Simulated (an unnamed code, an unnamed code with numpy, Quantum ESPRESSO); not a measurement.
# K2Se: band edges in two programs, part 2 of 2

How far can the band-edge numbers of K2Se be trusted? Compute them twice, with different programs.

Quantum ESPRESSO 7.5 and the unnamed code; DFT LDA, scalar-relativistic, plane waves, GBRV ultrasoft pseudopotentials (the session's first sound run).

So far, gap on the ground-state mesh (eV): step 2 (ground state, Quantum ESPRESSO) 2.11; step 9 (bands over the whole zone, the unnamed code, LDA) 2.11.

### Step 10. Effective masses, the unnamed code (continued)

Cartesian directions of the cell. Directional masses, by row:

| band | point | branch from the edge | offset from the edge (eV) | m along 100 (m_e) | m along 010 (m_e) | m along 001 (m_e) | m along 110 (m_e) | m along 101 (m_e) | m along 011 (m_e) | m along 111 (m_e) |
| --- | --- | --- | --- | --- | --- | --- | --- | --- | --- | --- |
| conduction | Γ | 1 | 0 | 0.302 | 0.302 | 0.302 | 0.302 | 0.302 | 0.302 | 0.302 |
| valence | X | 1 | 0 | 4.84 | 13.1 | 13.1 | 7.05 | 7.05 | 20.6 | 9.92 |
| valence | X | 2 | 0 | 4.84 | 1.07 | 1.07 | 1.75 | 1.75 | 1.04 | 1.41 |

The refined gap is 2.112 eV, within a few meV of the value on the ground-state mesh.

### Step 11. Transport from the interpolated bands, the unnamed code

This step: DFT LDA, scalar-relativistic, plane waves, PAW (unnamed code with numpy post-processing).

This step gave:

```yaml
hole_density_of_states_mass_at_300_k: 26.4 m_e, all valleys
electron_density_of_states_mass_at_300_k: 0.307 m_e, all valleys; rough where light
gap_used: 2.112 eV
```

Mean of the diagonal. Seebeck coefficient against n-type doping:

| n-type doping (cm^-3) | 300 K (μV/K) | 600 K (μV/K) | 900 K (μV/K) |
| --- | --- | --- | --- |
| 1.0e17 | -539 | -630 | -684 |
| 1.0e18 | -342 | -432 | -486 |
| 3.0e18 | -251 | -338 | -392 |
| 1.0e19 | -159 | -239 | -291 |
| 3.0e19 | -90.6 | -156 | -203 |
| 1.0e20 | -44 | -84.9 | -120 |
| 3.0e20 | -22.2 | -44.4 | -66 |
| 1.0e21 | -10.8 | -24.4 | - |

Mean of the diagonal. The Seebeck coefficient by p-type doping:

| p-type doping (cm^-3) | 300 K (μV/K) | 600 K (μV/K) | 900 K (μV/K) |
| --- | --- | --- | --- |
| 1.0e17 | 1080 | 1133 | 1147 |
| 1.0e18 | 882 | 934 | 952 |
| 3.0e18 | 787 | 840 | 857 |
| 1.0e19 | 684 | 736 | 754 |
| 3.0e19 | 589 | 641 | 659 |
| 1.0e20 | 485 | 537 | 555 |
| 3.0e20 | 391 | 443 | 460 |
| 1.0e21 | 288 | 339 | 356 |

Settings: bands on 14×14×14 points, 692 star functions (5 a point), sums on 90×90×90; no shift of the gap.

The thermal density-of-states mass of electrons, 0.31 mₑ, agrees with 0.30 mₑ from the curvature and the valley count.

### Step 12. Deformation potentials, the unnamed code

This step gave:

| Quantity | Value |
| --- | --- |
| bulk modulus | 22.3 GPa |
| conduction volume potential | -1.698 eV, from the deepest semicore band |
| valence volume potential | 0.356 eV, from the deepest semicore band |
| C11 | 35.8 GPa |
| C12 | 15.6 GPa |
| C44 | 8.9 GPa |
| effective acoustic potentials | 1.7 eV, electrons, as the scattering model takes them: the volume part, with a shear part where a uniaxial potential or b and d were obtained; below cubic symmetry the r.m.s. over the strain directions that were run, each counted once |
| volume deformation potential of the gap | -2.054 eV, dE_gap/dlnV |
| pressure coefficient of the gap | 92 meV/GPa |

Central differences at +-0.005; hydro per unit volume strain; trig: xy = yz = xz; mean over a degenerate set; potential at the nuclei: smooth potential under a Gaussian of 0.2 Å, mean over atoms; neither reference gives absolute potentials. Deformation, by row:

| strain | band | point | kx (Å⁻¹) | ky (Å⁻¹) | kz (Å⁻¹) | dE/d(strain), from the electrostatic potential at the nuclei (eV) | the same from the deepest semicore band (eV) | lowest branch less the mean (eV) | highest branch less the mean (eV) |
| --- | --- | --- | --- | --- | --- | --- | --- | --- | --- |
| hydro | conduction | Γ | 0 | 0 | 0 | -0.72 | -1.698 | - | - |
| hydro | valence | X | -0.848 | 0 | 0 | 1.334 | 0.356 | 0 | 0 |
| zz | conduction | Γ | 0 | 0 | 0 | -0.724 | -1.702 | - | - |
| zz | valence | X | -0.848 | 0 | 0 | 0.826 | -0.152 | -0.297 | 0.297 |
| zz | valence | X | 0 | 0 | -0.848 | 2.335 | 1.357 | 0 | 0 |
| trig | conduction | Γ | 0 | 0 | 0 | -0.005 | 0.018 | - | - |
| trig | valence | X | -0.848 | 0 | 0 | 0 | 0.023 | -2.145 | 2.145 |

One per cent more volume, by uniform scaling, moves the gap of 2.11 eV by -21 meV.

### Step 13. Zone-centre phonons and dielectric response, the unnamed code

Phonons follow from the second derivative of the energy, found here by linear response.

This step: DFT LDA, scalar-relativistic, plane waves, PAW (unnamed code).

input.yaml reads:

```yaml
crystal:
  lattice:
    - [0.0, 3.703401391, 3.703401391]
    - [3.703401391, 0.0, 3.703401391]
    - [3.703401391, 3.703401391, 0.0]
  atoms:
    - { symbol: K, position: [0.25, 0.25, 0.25] }
    - { symbol: K, position: [0.75, 0.75, 0.75] }
    - { symbol: Se, position: [0.0, 0.0, 0.0] }
kpoints:
  mp_grid: { grid: [6, 6, 6] }
hamiltonian:
  xc: lda
scf:
  occupations: { method: fixed }
output:
  eigenvalues: true
phonons:
  method: dfpt
  dielectric: true
  rigid_motions: translations
```

The run is started by

```bash
> dft run input.yaml --threads 4 --pin off --max-ram 9216MiB --backend cpu --events-out ev --progress --plain --runs-dir out
```

Elapsed: 19 s, on 4 threads of Arm Neoverse V2, shared host; peak memory 0.64 GiB.

Numbers from this step:

- VBM k: -0.5, 0, -0.5
- CBM k: 0, 0, 0
- point group: m-3m

ε∞:

```
3.44 0.00 0.00
0.00 3.44 0.00
0.00 0.00 3.44
```

ε₀ (ions relaxed, fixed cell):

```
5.65 0.00 0.00
0.00 5.65 0.00
0.00 0.00 5.65
```

Born charge (rows field, columns displacement) (e), principal values of the symmetric part by kind of site:

| atom | atoms with these values | low | middle | high | mean |
| --- | --- | --- | --- | --- | --- |
| K1 | 2 | 0.93 | 0.93 | 0.93 | 0.93 |
| Se3 | 1 | -1.85 | -1.85 | -1.85 | -1.85 |

In full for K1:

```
0.93 0.00 0.00
0.00 0.93 0.00
0.00 0.00 0.93
```

The ions raise the dielectric constant from 3.44 to 5.65, as means over the axes. At Γ itself the modes leave out the LO-TO term; with it the longitudinal polar modes lie above their transverse partners.

### Step 14. What came out

```yaml
gap: 2.11 (Quantum ESPRESSO), 2.11 (unnamed code) eV
electron_conductivity_mass: 0.301 (Quantum ESPRESSO), 0.302 (unnamed code) mₑ
seebeck_n_type_1e19_cm_minus3_300_k: -158 (Quantum ESPRESSO), -159 (unnamed code) µV/K
seebeck_p_type_1e19_cm_minus3_300_k: 683 (Quantum ESPRESSO), 684 (unnamed code) µV/K
volume_deformation_potential_of_the_gap: -2.05 (Quantum ESPRESSO), -2.05 (unnamed code) eV
pressure_coefficient_of_the_gap: 93.8 (Quantum ESPRESSO), 92 (unnamed code) meV/GPa
bulk_modulus: 21.8 (Quantum ESPRESSO), 22.3 (unnamed code) GPa
c44: 8.8 (Quantum ESPRESSO), 8.9 (unnamed code) GPa
eps_infinity: 3.45 (Quantum ESPRESSO), 3.44 (unnamed code)
static_dielectric_constant: 5.63 (Quantum ESPRESSO), 5.65 (unnamed code)
```

In words: The gaps differ by 2 meV. Among the quantities of the table that exceed 0.2 in their units, and the masses, the largest relative difference is in the bulk modulus (2.2 %), and the median over these 10 is 0.3 %. The programs use different potentials, which explains part of the differences. Potentials of a single edge depend on each program's reference level, so only differences of edges are ranked here. The runs shown took, of CPU time, 87 s in the unnamed code, on shared hosts. The structure was relaxed in Quantum ESPRESSO beforehand. The strained runs behind the potentials are not shown. Semilocal functionals usually give gaps that are too small, and light masses that are too light along with them. Spin–orbit coupling is left out, which can shift and split bands of the heavier elements.

[Launcher and loader lines and one remark on files are left out of these logs.]

[Logs are printed without paths, hosts, clocks, repeated set-up lines and the standing remarks that a program may print on its own settings, such as how far it seeks lower states.]

[Hosts, paths, dates, database ids (printed as entryN), source tags and the programs' standing remarks are cut or masked in the printed files.]
